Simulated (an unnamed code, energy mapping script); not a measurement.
**MnAu2: energy mapping under PBEsol**

How strongly do the moments of MnAu2 couple under PBEsol? The plan is to run several orders and fit a Heisenberg model.

Main program and level: unnamed code; PBEsol; plane waves, collinear spin, no spin–orbit coupling.

The database entry behind the starting cell differs from later determinations by our own check (an axis about 1.9 % short against later determinations), so it need not match the best structure at ambient conditions.

In doubt: warnings of the run leave room for a lower electronic state (steps 3, 5, 7), so energies may not be the lowest and differences between runs may mislead.

## (1) Set-up

It takes space group I4/mmm (No. 139, tetragonal). Conventional cell: a = 3.363 Å, b = 3.363 Å, c = 8.592 Å, α = 90.00°, β = 90.00°, γ = 90.00°. Nearest to Mn lie 10 Au at 2.70 to 3.01 Å. Nearest to Au lie 5 Au at 2.58 to 2.93 Å and 5 Mn at 2.70 to 3.01 Å. Farther neighbours are not listed.

No correction acts on the open shell here, which makes this the cheap baseline.

## (2) Order 1: parallel, cell A of 6 atoms

Each cell gets its own parallel run on the same mesh, so that most of the mesh error cancels in the differences.

Input file input.yaml:

```yaml
crystal:
  lattice:
    - [3.363, 0.0, 0.0]
    - [-1.6815, 1.6815, 4.296]
    - [0.0, -6.726, 0.0]
  atoms:
    - { symbol: Mn, position: [0.0, 0.0, 0.5], spin: 3.5 }
    - { symbol: Mn, position: [0.0, 0.0, 0.0], spin: 3.5 }
    - { symbol: Au, position: [0.35, 0.7, 0.675] }
    - { symbol: Au, position: [0.35, 0.7, 0.175] }
    - { symbol: Au, position: [0.65, 0.3, 0.825] }
    - { symbol: Au, position: [0.65, 0.3, 0.325] }
magnetization:
  spin_polarized: true
kpoints:
  mp_grid: { grid: [12, 12, 6] }
hamiltonian:
  xc: pbesol
scf:
  occupations: { method: fermi_dirac, width: 0.1 }
output:
  eigenvalues: true
```

Launch:

```bash
> dft run input.yaml --threads 4 --pin off --max-ram 8192MiB --backend cpu --events-out ev --progress --plain --runs-dir out
```

Numbers of over 12 decimals in the logs are rounded to 6 here.

The program printed:

```text
Engine: dft, aarch64-unknown-linux-gnu
Pseudopotentials: kind: paw
Pseudopotential: Mn, paw, valence charge 15, recommended cutoff 420 eV (normal), Mn.paw
Pseudopotential: Au, paw, valence charge 19, recommended cutoff 420 eV (normal), Au.paw
Functional definition: PBEsol
  exchange = pbesol_x
  correlation = pbesol_c
Crystal: 6 atoms, lattice volume = 97.174 Å³
Basis set: ecut = 420 eV, 1915 PW (Γ)
Bands: 68, of which v1, the nominal top of the filled ones, is band 53 counted from 1 (52 counted from 0)
Symmetry: 8 space group operations
Space group: I4/mmm (ITA 139), of the structure as read, at distance tolerance 4.6e-5 Å
Magnetic group: BNS 139.531 (UNI 1191), of the structure as read, at distance tolerance 4.6e-5 Å
k-points: 242 of 864
Non-local potential: Mn, projectors of the file, l = 0: 3, l = 1: 2, l = 2: 3, l = 3: 1
Non-local potential: Au, projectors of the file, l = 0: 3, l = 1: 2, l = 2: 2, l = 3: 1
PAW form: soft (Blöchl's): semilocal exchange-correlation on the pseudo side does not see the compensation charge
PAW frozen core: Mn, regenerated for the run's functional, and the local potential with it (the file was generated under x = pbe(κ = 0.804, μ = 0.219515), c = pbe(β = 0.066725))
PAW frozen core: Au, regenerated for the run's functional, and the local potential with it (the file was generated under x = pbe(κ = 0.804, μ = 0.219515), c = pbe(β = 0.066725))
PAW one-centre angular grid: Mn, 590 points (default); XC on 64 Gauss nodes
PAW one-centre angular grid: Au, 590 points (default); XC on 64 Gauss nodes
Initial density: superposition of atomic densities (chi_scale 0.1, normalization cell, long waves kept (reshape's long-wave potential 0.00 eV rms))
Starting moments: Σ|m| = 7 μB on 2 of 6 sites
Initial wavefunctions: pseudopotential atomic-orbital guess
Functional: x = pbesol(κ = 0.804, μ = 0.123457), c = pbesol(β = 0.046)
SCF iter   1: F=—  HF=-59773.074589 eV  |F-HF|=—  |Δ(HF+E_count)|=         —  Δρ=1.10e-1 (↑1.10e-1 ↓1.08e-1)  dr2=7.13e1  dr2_m=2.69e-1  M=7.049 μB ∫|m|=7.300 μB  β_m=0.30  ethr=3.10e-3  ⟨swp⟩=5.0  Hψ=102009  notcnv=0  defer=514
Mixer restart at iter 1: flushing history
preconditioner: auto → Kerker (q_TF=auto, 2.768 Å⁻¹)  [metal: Δε(μ)=0.003 eV  Ē_g=8.202 eV  σ=0.100 eV  W_gap=0.01  n_scr=30 (ndim 8)  ℏωp=28.7 eV  f_vac=0.000  D(μ)=3.91/eV (n_scr^D=28)]
spin=Collinear: Kerker preconditioning applied to the charge; magnetization (m = ρ↑ − ρ↓) channel mixes plain (no charge-response kernel on spin).
SCF iter   2: F=—  HF=-59769.150931 eV  |F-HF|=—  |Δ(HF+E_count)|=    3.92e0  Δρ=5.34e-2 (↑5.34e-2 ↓5.18e-2)  dr2=1.86e1  dr2_m=2.69e-1  M=7.535 μB ∫|m|=7.842 μB  β_m=0.42  ethr=3.10e-3  ⟨swp⟩=3.0  Hψ=66612  notcnv=0  defer=1591
SCF iter   3: F=—  HF=-59766.303579 eV  |F-HF|=—  |Δ(HF+E_count)|=    2.85e0  Δρ=2.18e-2 (↑2.18e-2 ↓1.68e-2)  dr2=2.19e0  dr2_m=1.32e-1  M=7.805 μB ∫|m|=8.182 μB  β_m=0.53  ethr=3.10e-3  ⟨swp⟩=3.0  Hψ=59391  notcnv=0  defer=1662
SCF iter   4: F=—  HF=-59765.782657 eV  |F-HF|=—  |Δ(HF+E_count)|=   5.21e-1  Δρ=1.22e-2 (↑8.30e-3 ↓1.22e-2)  dr2=2.51e-1  dr2_m=1.46e-2  M=7.924 μB ∫|m|=8.347 μB  β_m=0.65  ethr=2.06e-3  ⟨swp⟩=2.2  Hψ=44610  notcnv=0  defer=1691
SCF iter   5: F=—  HF=-59765.888023 eV  |F-HF|=—  |Δ(HF+E_count)|=   1.05e-1  Δρ=7.71e-3 (↑2.88e-3 ↓7.71e-3)  dr2=9.49e-2  dr2_m=6.71e-3  M=7.984 μB ∫|m|=8.422 μB  β_m=0.83  ethr=2.37e-4  ⟨swp⟩=2.5  Hψ=63598  notcnv=0  defer=1723
SCF iter   6: F=—  HF=-59765.915868 eV  |F-HF|=—  |Δ(HF+E_count)|=   2.78e-2  Δρ=2.23e-3 (↑9.73e-4 ↓2.23e-3)  dr2=6.78e-3  dr2_m=1.64e-3  M=8.008 μB ∫|m|=8.452 μB  β_m=0.91  ethr=8.95e-5  ⟨swp⟩=2.2  Hψ=48902  notcnv=0  defer=1723
SCF iter   7: F=—  HF=-59765.915086 eV  |F-HF|=—  |Δ(HF+E_count)|=   7.82e-4  Δρ=5.05e-4 (↑5.05e-4 ↓4.25e-4)  dr2=2.93e-4  dr2_m=1.35e-4  M=8.009 μB ∫|m|=8.455 μB  β_m=0.96  ethr=6.40e-6  ⟨swp⟩=1.8  Hψ=39072  notcnv=0  defer=1717
SCF iter   8: F=—  HF=-59765.915020 eV  |F-HF|=—  |Δ(HF+E_count)|=   6.63e-5  Δρ=6.72e-5 (↑5.46e-5 ↓6.72e-5)  dr2=9.53e-6  dr2_m=1.48e-6  M=8.007 μB ∫|m|=8.455 μB  β_m=0.98  ethr=2.76e-7  ⟨swp⟩=2.0  Hψ=45841  notcnv=0  defer=1717
SCF iter   9: F=—  HF=-59765.915022 eV  |F-HF|=—  |Δ(HF+E_count)|=   2.14e-6  Δρ=3.89e-5 (↑3.32e-5 ↓3.89e-5)  dr2=3.10e-6  dr2_m=6.99e-7  M=8.007 μB ∫|m|=8.455 μB  β_m=0.99  ethr=8.99e-9  ⟨swp⟩=2.0  Hψ=52614  notcnv=0  defer=1717
SCF iter  10: F=—  HF=-59765.915021 eV  |F-HF|=—  |Δ(HF+E_count)|=   5.97e-7  Δρ=6.52e-6 (↑4.65e-6 ↓6.52e-6)  dr2=6.41e-8  dr2_m=1.97e-8  M=8.007 μB ∫|m|=8.455 μB  β_m=0.99  ethr=2.92e-9  ⟨swp⟩=2.0  Hψ=45993  notcnv=0  defer=1717
SCF iter  11: F=-59765.915021 eV  HF=-59765.915021 eV  |F-HF|=2.41e-8  |Δ(HF+E_count)|=   6.56e-9  Δρ=2.84e-6 (↑2.84e-6 ↓1.81e-6)  dr2=2.65e-8  dr2_m=3.65e-10  M=8.007 μB ∫|m|=8.455 μB  ethr=6.05e-11  ⟨swp⟩=8.6  Hψ=131649  notcnv=0
SCF 1 converged in 11 iterations: F = -59765.915021 eV  dr2 = 2.65e-8
  greatest PAW one-centre occupation: 1.002 electrons in one spin orbital (limit 2), on the Mn atom at site 1 (counted from 0), in its partial waves of l = 1
SCF converged after 11 iterations
Magnetization: 8.0073 μB (57.0036 up, 48.9964 down)
Absolute magnetization: 8.4602 μB (∫|ρ↑−ρ↓|, with the PAW one-centre terms)
Spin contamination: 0.3345 ħ² per cell (⟨S²⟩ above its minimum at these occupations)
Per-site moments (μB) at R_I (Å): [(3.786882, 1.115726), (3.786882, 1.115726), (0.080913, 1.06326), (0.080913, 1.06326), (0.080913, 1.06326), (0.080913, 1.06326)]
Free energy (F): -59765.915021 eV
Harris-Foulkes:  -59765.915021 eV  (|F-HF|=2.41e-8)
Internal energy: -59765.854697 eV  (E = F + TS)
E sigma→0 (E₀):  -59765.884859 eV
Entropy (-TS):   -0.060324 eV (-10.054 meV/atom)
Fermi energy:    19.003946 eV
--- Per-component energies (eV) ---
  E_band       = -1341.241231
  E_kinetic    = 3022.576776
  E_local      = -10730.157178  (includes V_loc(G=0)·N_el)
  E_nonlocal   = 803.816876
  E_hartree    = 4504.635987
  E_xc         = -1131.733629
  E_vxc        = -1388.134828  (∫ρ·V_xc dr)
  E_paw        = -40809.136094  (= ΣΔE_a)
  E_vpaw       = -2058.619026  (= ΣTr[D̂ρ^β])
  E_aug_tail   = 0.005395  (compensation charges beyond the density's cutoff)
  E_ewald      = -15427.440048
  E_core_change = 1.577217  (= ΣΔE_core)
  E_smearing   = -0.060324  (= −TS)
  E_closure    = 0.000000  (closes the sum)
  Σ components = -59765.915021   (vs F -59765.915021, Δ=0.00e0)
--- Band table (eV; the first three rows and the last of 484) ---
  k-point 0 ↑: bands = [... 49 lower, 16.6613, 16.6744, 17.0716, 17.3923, 17.4624, 17.5430, 17.7899, 17.8417, ... 11 higher]
  k-point 1 ↑: bands = [... 49 lower, 16.7784, 16.8102, 17.0531, 17.2505, 17.5106, 17.6001, 17.7977, 18.3146, ... 11 higher]
  k-point 2 ↑: bands = [... 49 lower, 16.8760, 16.8972, 17.0046, 17.1547, 17.6677, 17.7042, 17.7227, 19.4051, ... 11 higher]
  k-point 241 ↓: bands = [... 49 lower, 18.2565, 20.0902, 20.0902, 20.2949, 20.2949, 20.7582, 20.7582, 21.3847, ... 11 higher]
```

Wall time 64 s (4 threads of Arm Neoverse V2, shared host); peak memory 2.1 GiB.

In the SCF lines HF is the Harris–Foulkes energy and dr2 the Hartree energy of the density residual, in eV; the loop may stop once dr2 is under the threshold and the program's other checks hold. Hψ counts applications of the Hamiltonian.

Spin moment in the sphere by atom:

```csv
atom,spin moment in the sphere (μB)
Mn1,3.79
Mn2,3.79
Au3,0.08
Au4,0.08
Au5,0.08
Au6,0.08
```

The run ends ferromagnetic.

## (3) Compensated +− start in cell A (6 atoms)

This order reverses 2 of the 4 neighbours at 3.36 Å, 4 of the 4 neighbours at 4.76 Å and 4 of the 8 neighbours at 4.91 Å, counted for an average magnetic atom.

input.yaml: that of step 2 with these lines changed.

```diff
@@ -7,3 +7,3 @@
     - { symbol: Mn, position: [0.0, 0.0, 0.5], spin: 3.5 }
-    - { symbol: Mn, position: [0.0, 0.0, 0.0], spin: 3.5 }
+    - { symbol: Mn, position: [0.0, 0.0, 0.0], spin: -3.5 }
     - { symbol: Au, position: [0.35, 0.7, 0.675] }
```

The program printed:

```text
[...]
Crystal: 6 atoms, lattice volume = 97.174 Å³
Basis set: ecut = 420 eV, 1915 PW (Γ)
Bands: 68, of which v1, the nominal top of the filled ones, is band 53 counted from 1 (52 counted from 0)
Symmetry: 4 space group operations
[...]
k-points: 242 of 864
[...]
Starting moments: Σ|m| = 7 μB on 2 of 6 sites
Starting magnetic order: antiferromagnet; a translation exchanges its spin sublattices: spin-degenerate at every k-point
[...]
the translation (0, 0, 0.5) carries every atom to within crystal.symmetry.tolerance of an atom of its element with the starting moment reversed, but both spin channels are solved: the dense FFT box has an odd point count along it
SCF iter   1: F=—  HF=-59772.829396 eV  |F-HF|=—  |Δ(HF+E_count)|=         —  Δρ=1.09e-1 (↑1.09e-1 ↓1.09e-1)  dr2=7.21e1  dr2_m=1.49e-1  M=0.000 μB ∫|m|=6.909 μB  β_m=0.30  ethr=3.10e-3  ⟨swp⟩=4.7  Hψ=102224  notcnv=0  defer=767
[...]
SCF iter  13: F=-59765.649266 eV  HF=-59765.649266 eV  |F-HF|=1.82e-9  |Δ(HF+E_count)|=  4.37e-10  Δρ=7.12e-7 (↑7.12e-7 ↓7.10e-7)  dr2=2.08e-9  dr2_m=1.26e-11  M=-0.000 μB ∫|m|=8.284 μB  ethr=6.57e-12  ⟨swp⟩=8.7  Hψ=139233  notcnv=0
SCF 1 converged in 13 iterations: F = -59765.649266 eV  dr2 = 2.08e-9
[...]
WARN: an SCF from ferromagnetic starting moments (-3.84, -3.84, 0.00, 0.00, 0.00, 0.00 Bohr magnetons, atom by atom) was not made, by what the run has read of turns of its moments that order reads lower: the deck asks for what bars it, or types moments that do (magnetization.spin_polarized, in the input reference, names some of the keys), or the run goes by scf.lower_state_search: light, the default, which as a rule tries one only behind a close that has lost an order of both signs, or on which an open d or half-filled 4f shell of a PAW file has lost a moment that was set nearer to Hund's than to what is left; [rest of the remark cut]
SCF converged after 13 iterations
Magnetization: -0.0000 μB (53.0000 up, 53.0000 down)
Absolute magnetization: 8.2991 μB (∫|ρ↑−ρ↓|, with the PAW one-centre terms)
[...]
Per-site moments (μB) at R_I (Å): [(3.794039, 1.115726), (-3.794039, 1.115726), (0.018727, 1.06326), (-0.018727, 1.06326), (-0.018727, 1.06326), (0.018727, 1.06326)]
Free energy (F): -59765.649266 eV
[...]
Internal energy: -59765.542491 eV  (E = F + TS)
E sigma→0 (E₀):  -59765.595879 eV
Entropy (-TS):   -0.106776 eV (-17.796 meV/atom)
Fermi energy:    19.097174 eV
[...]
--- Band table (eV; the first three rows and the last of 484) ---
  k-point 0 ↑: bands = [... 49 lower, 17.0246, 17.2432, 17.5578, 18.8586, 19.1737, 19.8374, 20.3895, 20.4339, ... 11 higher]
  k-point 1 ↑: bands = [... 49 lower, 17.1861, 17.5751, 17.6000, 18.9425, 19.4909, 19.9461, 20.4201, 20.4691, ... 11 higher]
  k-point 2 ↑: bands = [... 49 lower, 17.3948, 17.7139, 18.0124, 19.2287, 19.8492, 20.2484, 20.4135, 20.6035, ... 11 higher]
  k-point 241 ↓: bands = [... 49 lower, 16.9474, 17.3256, 17.9648, 18.5447, 19.3063, 19.7751, 20.1751, 20.7345, ... 11 higher]
```

The job ended after 72 s (4 threads; peak memory 2 GiB).

Spin moment in the sphere by atom:

```csv
atom,spin moment in the sphere (μB)
Mn1,3.79
Mn2,-3.79
Au3,0.02
Au4,-0.02
Au5,-0.02
Au6,0.02
```

The run ends antiferromagnetic, 144.49 meV a magnetic atom above the parallel order of its cell (energies taken at zero occupation width, not the printed F).

## (4) Order 3: parallel, cell B of 6 atoms

The parallel order again, as the reference for this cell.

This run holds the same structure in another cell (a 3.363 → 4.756 Å, b 4.910 → 4.756 Å, c 6.726 → 4.910 Å, α 110.0 → 90.0°, β 90.0 → 119.0°, γ 110.0 → 90.0°).

input.yaml, the sections that differ from step 3:

```yaml
crystal:
  lattice:
    - [-3.363, 3.363, 0.0]
    - [3.363, 3.363, 0.0]
    - [1.6815, -1.6815, -4.296]
  atoms:
    - { symbol: Mn, position: [0.0, 0.0, 0.0], spin: 3.5 }
    - { symbol: Mn, position: [0.5, 0.5, 0.0], spin: 3.5 }
    - { symbol: Au, position: [0.65, 0.0, 0.3] }
    - { symbol: Au, position: [0.15, 0.5, 0.3] }
    - { symbol: Au, position: [0.35, 0.0, 0.7] }
    - { symbol: Au, position: [0.85, 0.5, 0.7] }
kpoints:
  mp_grid: { grid: [9, 8, 9] }
# magnetization, hamiltonian, scf, output: as in step 3
```

The program printed:

```text
[...]
Crystal: 6 atoms, lattice volume = 97.174 Å³
Basis set: ecut = 420 eV, 1899 PW (Γ)
Bands: 68, of which v1, the nominal top of the filled ones, is band 53 counted from 1 (52 counted from 0)
Symmetry: 16 space group operations
[...]
k-points: 125 of 648
[...]
Starting moments: Σ|m| = 7 μB on 2 of 6 sites
[...]
k-point 0 ↑: bands = [... 49 lower, 16.5271, 16.8556, 17.0441, 17.0750, 17.5300, 17.5462, 17.5799, 21.0167, ... 11 higher]
  k-point 1 ↑: bands = [... 49 lower, 16.5852, 16.7058, 16.9467, 17.0398, 17.0441, 17.5971, 18.5568, 20.0668, ... 11 higher]
  k-point 2 ↑: bands = [... 49 lower, 16.7878, 16.7882, 16.9418, 17.0410, 17.0442, 17.7105, 18.9295, 19.6666, ... 11 higher]
  k-point 124 ↓: bands = [... 49 lower, 17.6719, 19.9670, 19.9670, 20.3696, 20.3696, 20.6793, 20.6793, 20.9962, ... 11 higher]
[key lines of the parts left out:]
SCF converged after 11 iterations
Magnetization: 7.9997 μB (56.9998 up, 49.0002 down)
Free energy (F): -59765.915431 eV
Fermi energy:    19.009680 eV
```

Run time: 34 s. Hardware: 4 threads; peak memory 1.3 GiB; 2.2 min of CPU time.

The run ends ferromagnetic. For each magnetic atom its energy differs from the parallel run of the first cell by 0.08 meV, an error that one common reference would have brought in.

## (5) Order 4: compensated +−, cell B of 6 atoms

This order reverses 4 of the 4 neighbours at 3.36 Å, 0 of the 4 neighbours at 4.76 Å and 4 of the 8 neighbours at 4.91 Å, counted for an average magnetic atom.

input.yaml: that of step 4 with these lines changed.

```diff
@@ -7,3 +7,3 @@
     - { symbol: Mn, position: [0.0, 0.0, 0.0], spin: 3.5 }
-    - { symbol: Mn, position: [0.5, 0.5, 0.0], spin: 3.5 }
+    - { symbol: Mn, position: [0.5, 0.5, 0.0], spin: -3.5 }
     - { symbol: Au, position: [0.65, 0.0, 0.3] }
```

The program printed:

```text
[...]
Crystal: 6 atoms, lattice volume = 97.174 Å³
Basis set: ecut = 420 eV, 1899 PW (Γ)
Bands: 68, of which v1, the nominal top of the filled ones, is band 53 counted from 1 (52 counted from 0)
Symmetry: 8 space group operations
[...]
k-points: 125 of 648
[...]
Starting moments: Σ|m| = 7 μB on 2 of 6 sites
[...]
k-point 0 ↑: bands = [... 49 lower, 17.1257, 17.6352, 18.9080, 18.9846, 19.0269, 19.9165, 20.5210, 21.6396, ... 11 higher]
  k-point 1 ↑: bands = [... 49 lower, 17.0324, 18.1318, 18.7140, 18.9620, 18.9674, 20.0808, 20.5130, 21.1699, ... 11 higher]
  k-point 2 ↑: bands = [... 49 lower, 16.9730, 18.1586, 18.6905, 18.8838, 19.0147, 20.4923, 20.6162, 20.6282, ... 11 higher]
  k-point 124 ↓: bands = [... 49 lower, 17.0752, 17.5156, 17.9157, 18.0956, 18.3583, 18.6557, 20.3391, 20.5966, ... 11 higher]
[key lines of the parts left out:]
SCF converged after 12 iterations
Magnetization: 0.0000 μB (53.0000 up, 53.0000 down)
Free energy (F): -59765.539791 eV
Fermi energy:    19.032068 eV
```

It took 23 s on 4 threads; peak memory 1.2 GiB.

The run ends antiferromagnetic, 202.50 meV a magnetic atom above the parallel order of its cell (energies taken at zero occupation width, not the printed F).

## (6) Order 5: parallel, cell C of 6 atoms

The parallel order again, as the reference for this cell.

This run holds the same structure in another cell (a 4.756 → 3.363 Å, b 4.756 → 3.363 Å, c 4.910 → 8.592 Å, β 119.0 → 90.0°).

input.yaml, the sections that differ from step 5:

```yaml
crystal:
  lattice:
    - [0.0, -3.363, 0.0]
    - [-3.363, 0.0, 0.0]
    - [0.0, 0.0, -8.592]
  atoms:
    - { symbol: Mn, position: [0.5, 0.5, 0.5], spin: 3.5 }
    - { symbol: Mn, position: [0.0, 0.0, 0.0], spin: 3.5 }
    - { symbol: Au, position: [0.5, 0.5, 0.15] }
    - { symbol: Au, position: [0.0, 0.0, 0.65] }
    - { symbol: Au, position: [0.5, 0.5, 0.85] }
    - { symbol: Au, position: [0.0, 0.0, 0.35] }
kpoints:
  mp_grid: { grid: [11, 11, 5] }
# magnetization, hamiltonian, scf, output: as in step 5
```

The program printed:

```text
[...]
Crystal: 6 atoms, lattice volume = 97.174 Å³
Basis set: ecut = 420 eV, 1925 PW (Γ)
Bands: 68, of which v1, the nominal top of the filled ones, is band 53 counted from 1 (52 counted from 0)
Symmetry: 32 space group operations
[...]
k-points: 63 of 605
[...]
Starting moments: Σ|m| = 7 μB on 2 of 6 sites
[...]
k-point 0 ↑: bands = [... 49 lower, 16.6918, 16.7532, 17.0770, 17.2491, 17.4150, 17.4150, 17.5482, 17.8949, ... 11 higher]
  k-point 1 ↑: bands = [... 49 lower, 16.5773, 16.7406, 17.0484, 17.2945, 17.2945, 17.5900, 17.6365, 17.8680, ... 11 higher]
  k-point 2 ↑: bands = [... 49 lower, 16.7379, 16.8521, 16.9676, 17.0138, 17.0138, 17.6881, 17.7928, 18.2954, ... 11 higher]
  k-point 62 ↓: bands = [... 49 lower, 18.1350, 20.0192, 20.0248, 20.6615, 20.6692, 20.9070, 21.1345, 21.2910, ... 11 higher]
[key lines of the parts left out:]
SCF converged after 11 iterations
Magnetization: 7.9670 μB (56.9835 up, 49.0165 down)
Free energy (F): -59765.915661 eV
Fermi energy:    19.019577 eV
```

Run time: 17 s. Hardware: 4 threads; peak memory 0.85 GiB.

The run ends ferromagnetic. For each magnetic atom its energy differs from the parallel run of the first cell by 0.26 meV, an error that one common reference would have brought in.

## (7) Order 6: compensated +−, cell C of 6 atoms

This order reverses 0 of the 4 neighbours at 3.36 Å, 0 of the 4 neighbours at 4.76 Å and 8 of the 8 neighbours at 4.91 Å, counted for an average magnetic atom.

input.yaml: that of step 6 with these lines changed.

```diff
@@ -7,3 +7,3 @@
     - { symbol: Mn, position: [0.5, 0.5, 0.5], spin: 3.5 }
-    - { symbol: Mn, position: [0.0, 0.0, 0.0], spin: 3.5 }
+    - { symbol: Mn, position: [0.0, 0.0, 0.0], spin: -3.5 }
     - { symbol: Au, position: [0.5, 0.5, 0.15] }
```

The program printed:

```text
[...]
Crystal: 6 atoms, lattice volume = 97.174 Å³
Basis set: ecut = 420 eV, 1925 PW (Γ)
Bands: 68, of which v1, the nominal top of the filled ones, is band 53 counted from 1 (52 counted from 0)
Symmetry: 16 space group operations
[...]
k-points: 63 of 605
[...]
Starting moments: Σ|m| = 7 μB on 2 of 6 sites
[...]
k-point 0 ↑: bands = [... 49 lower, 16.9986, 16.9986, 17.6886, 19.1970, 19.9849, 20.1043, 20.1043, 20.7308, ... 11 higher]
  k-point 1 ↑: bands = [... 49 lower, 16.9463, 16.9463, 17.6948, 19.0307, 19.9850, 20.0593, 20.0593, 20.7306, ... 11 higher]
  k-point 2 ↑: bands = [... 49 lower, 16.8780, 16.9799, 17.7046, 18.7566, 19.9850, 19.9919, 19.9919, 20.7301, ... 11 higher]
  k-point 62 ↓: bands = [... 49 lower, 16.9679, 17.7448, 18.0598, 19.6032, 20.0078, 20.1664, 20.6221, 20.9853, ... 11 higher]
[key lines of the parts left out:]
SCF converged after 11 iterations
Magnetization: 0.0000 μB (53.0000 up, 53.0000 down)
Free energy (F): -59765.675815 eV
Fermi energy:    19.110883 eV
```

Run time: 11 s. Hardware: 4 threads; peak memory 0.84 GiB.

The run ends antiferromagnetic, 130.71 meV a magnetic atom above the parallel order of its cell (energies taken at zero occupation width, not the printed F).

(Continued in part 2 of 2.)

[Logs and program files are shortened in this print: banners, set-up blocks, solver, clock and traceback lines can be left out without a mark of their own.]

[Logs are printed without paths, hosts, clocks, repeated set-up lines and the standing remarks that a program may print on its own settings, such as how far it seeks lower states.]

[Hosts, paths, dates, database ids (printed as entryN), source tags and the programs' standing remarks are cut or masked in the printed files.]

[Where a cell is said to come from a database of computed structures, the database is the Materials Project.]
